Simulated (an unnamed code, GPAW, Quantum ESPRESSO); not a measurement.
# Angle-resolved view of bilayer AB-type graphene, part 9 of 9

Aim: the bands that angle-resolved photoemission would see on bilayer AB-type graphene, and the vacuum level.

What experiments report for this system:
- Work function, as-grown bilayer on CuNi(111): 4.4 eV (UPS, He I; as-grown CVD bilayer on single-crystal CuNi(111); Bilayer on CuNi(111) metal; substrate doping or interface dipole may shift the work function from the free-standing value). “Chemically Induced Transformation of CVD-Grown Bilayer Graphene into Single Layer Diamond”, 2019, arxiv:1901.02131.
- Band energy, gamma1 interlayer hopping, equal to the splitting of the two conduction bands at K; from SWM fit: 0.3 eV (resonant Raman, G' band dispersion with double-resonance fit; exfoliated bilayer flake on 300 nm SiO2/Si; Tight-binding (SWM) parameter fitted to double-resonance Raman dispersion, not a directly observed band splitting; some SWM parameters not determined.). “Probing the Electronic Structure of Bilayer Graphene by Raman Scattering”, 2007, arxiv:0708.1345.
- Core-level shift, C 1s shift of bilayer relative to monolayer: -160 meV (synchrotron scanning photoelectron microscopy; exfoliated bilayer against CVD monolayer, both suspended; Difference of binding energies from different spots; lay 1L value has 0.05 eV uncertainty). “Intrinsic core level photoemission of suspended graphene”, 2018, arxiv:1807.11870.

unnamed code, Quantum ESPRESSO 7.5 and GPAW 26.7.0; DFT, LDA, plane-wave PAW, default files, scalar-relativistic (the session's first sound run).

So far, work function, upper face (eV): step 3 (relaxation, LDA) 4.55; step 4 (layer-resolved bands, DOS and potential, LDA) 4.55; step 6 (Quantum ESPRESSO: planar potential) 4.56; step 9 (the same cell in GPAW, LDA, GPAW) 4.55.

### Step 10. GPAW with atomic orbitals (continued)

Level of this step: DFT, LDA, PAW datasets of GPAW, numerical atomic orbitals (LCAO), scalar-relativistic (GPAW).

From the Fermi level. Planar mean, electrostatic potential against z:

z (Å), planar mean, electrostatic potential (eV) and a bar from the least value:
```
      0.0        4.4 ##############################
      0.5        4.4 ##############################
      1.0        4.4 ##############################
      1.5        4.4 ##############################
      2.0        4.4 ##############################
      2.5        4.4 ##############################
      3.0        4.4 ##############################
      3.5        4.4 ##############################
      4.0        4.4 ##############################
      4.5        4.4 ##############################
      5.0        4.4 ##############################
      5.5        4.4 ##############################
      6.0        4.3 ##############################
      6.5        3.2 #############################
      7.0       -3.4 #######################
      7.5      -31.1 
      8.0      -16.3 #############
      8.5        0.7 ###########################
      9.0        3.8 #############################
      9.5        3.6 #############################
     10.0       -0.9 #########################
     10.5      -23.2 #######
     11.0      -24.0 ######
     11.5       -1.1 #########################
     12.0        3.6 #############################
     12.5        4.3 ##############################
     13.0        4.4 ##############################
     13.5        4.4 ##############################
     14.0        4.4 ##############################
     14.5        4.4 ##############################
     15.0        4.4 ##############################
     15.5        4.4 ##############################
     16.0        4.4 ##############################
     16.5        4.4 ##############################
     17.0        4.4 ##############################
     17.5        4.4 ##############################
     18.0        4.4 ##############################
```

The DOS has structure finer than the step of the table below, so its rows give means over 1 eV, whole bins alone (the curve runs from -20.9 to 7.95 eV). Peaks (eV: height): -8.2: 1.91, -7.3: 1.91, -6.7: 2.43, -5.3: 1.79, -4.8: 2.02, -4.2: 1.64, -2.2: 1.70.

The DOS by E, zero at the Fermi level; means over each step:

```
E (eV)  DOS (states/eV/cell)
   -20                0.0682
   -19                 0.586
   -18                 0.627
   -17                 0.639
   -16                 0.617
   -15                 0.665
   -14                 0.610
   -13                 0.668
   -12                 0.734
   -11                 0.590
   -10                 0.753
    -9                 0.733
    -8                  1.11
    -7                  1.67
    -6                  1.63
    -5                  1.31
    -4                  1.11
    -3                 0.868
    -2                 0.707
    -1                 0.283
     0                0.0528
     1                 0.326
     2                 0.795
     3                 0.526
     4                 0.421
     5                 0.397
     6                 0.307
     7                 0.256
```

Levels are drawn here with a half width of 0.15 eV, so heights of A(k,E) don't compare between steps with other widths.

### Step 11. The programs side by side

Same cell, functional and SCF mesh; potentials, basis and cutoffs are each program's own. Levels count from each run's own zero. The LCAO run uses a double-zeta polarised basis, which isn't converged: its levels can miss those of plane waves by tenths of an eV or more, filled ones included.

```
                      quantity  unnamed    QE   GPAW  GPAW LCAO
work function, upper face (eV)    4.55   4.56   4.55       4.43
               level at K (eV)   -0.50  -0.50  -0.50      -0.50
               level at K (eV)    0.00   0.00   0.00       0.00
               level at K (eV)    0.55   0.55   0.55       0.53
               level at Γ (eV)   -7.04  -7.04  -7.04      -7.00
               level at Γ (eV)   -2.98  -2.99  -2.99      -3.12
               level at Γ (eV)   -2.97  -2.99  -2.97      -3.12
               level at Γ (eV)    3.57   3.54   3.56          -
               level at M (eV)   -2.70  -2.70  -2.70      -2.70
               level at M (eV)   -2.16  -2.16  -2.16      -2.17
               level at M (eV)    1.49   1.48   1.48       1.55
               level at M (eV)    1.98   1.98   1.98       2.02
```

### Step 12. Outcome

| Quantity | Value |
| --- | --- |
| work function | 4.55 eV |

What this shows: The Fermi level of bilayer AB-type graphene lies 4.55 eV below the vacuum. At 21.2 eV the valence spectrum has its highest listed peaks within 10.8 eV at 2.3 eV (C 2p), 3.2 eV (C 2p), 4.1 eV (C 2p) and 6.4 eV (C 2p). At 1486.7 eV the valence spectrum has its highest listed peak within 20.9 eV at 17.7 eV (C 2s). The shell named is the one with most of the intensity, cross sections included, not always the one with most states there. The plane-wave programs agree on the work function, upper face to 0.01 eV. Over the 11 levels in this table, those of QE differ from the unnamed code's by 0.006 eV on average and 0.028 eV at most, matching each to the nearest level within 0.3 eV. Over the 11 levels in this table, those of GPAW differ from the unnamed code's by 0.003 eV on average and 0.008 eV at most, matching each to the nearest level within 0.3 eV. Over the 10 levels in this table, those of GPAW LCAO differ from the unnamed code's by 0.047 eV on average and 0.158 eV at most, matching each to the nearest level within 0.3 eV; 1 of 11 found no partner that near. No difference from the measured values is worked out, since they weren't matched one to one with these outputs. Small or evenly spaced maxima in the DOS and spectra can be ripples of the k-mesh.

Wall times in the study that this comes from, which may hold more runs than are used here (C, 4 atoms), on shared hosts:

| program | run | level | k-mesh | cutoff | hardware | wall time |
| --- | --- | --- | --- | --- | --- | --- |
| unnamed code | SCF, states at listed k-points, fields at the nuclei and DOS | LDA | 18×18×1 | 420 eV | 8 threads of Arm Neoverse V2 | 1.1 s |

Each time is that of one step. Some steps read the files of earlier runs, which need not all be listed here.

[Logs are printed without paths, hosts, clocks, repeated set-up lines and the standing remarks that a program may print on its own settings, such as how far it seeks lower states.]

[Hosts, paths, dates, database ids (printed as entryN), source tags and the programs' standing remarks are cut or masked in the printed files.]

[Maps of the electrostatic potential energy from the unnamed code leave out the sawtooth potential of an applied field or a dipole correction, so their vacuum need not be flat; work functions include it.]
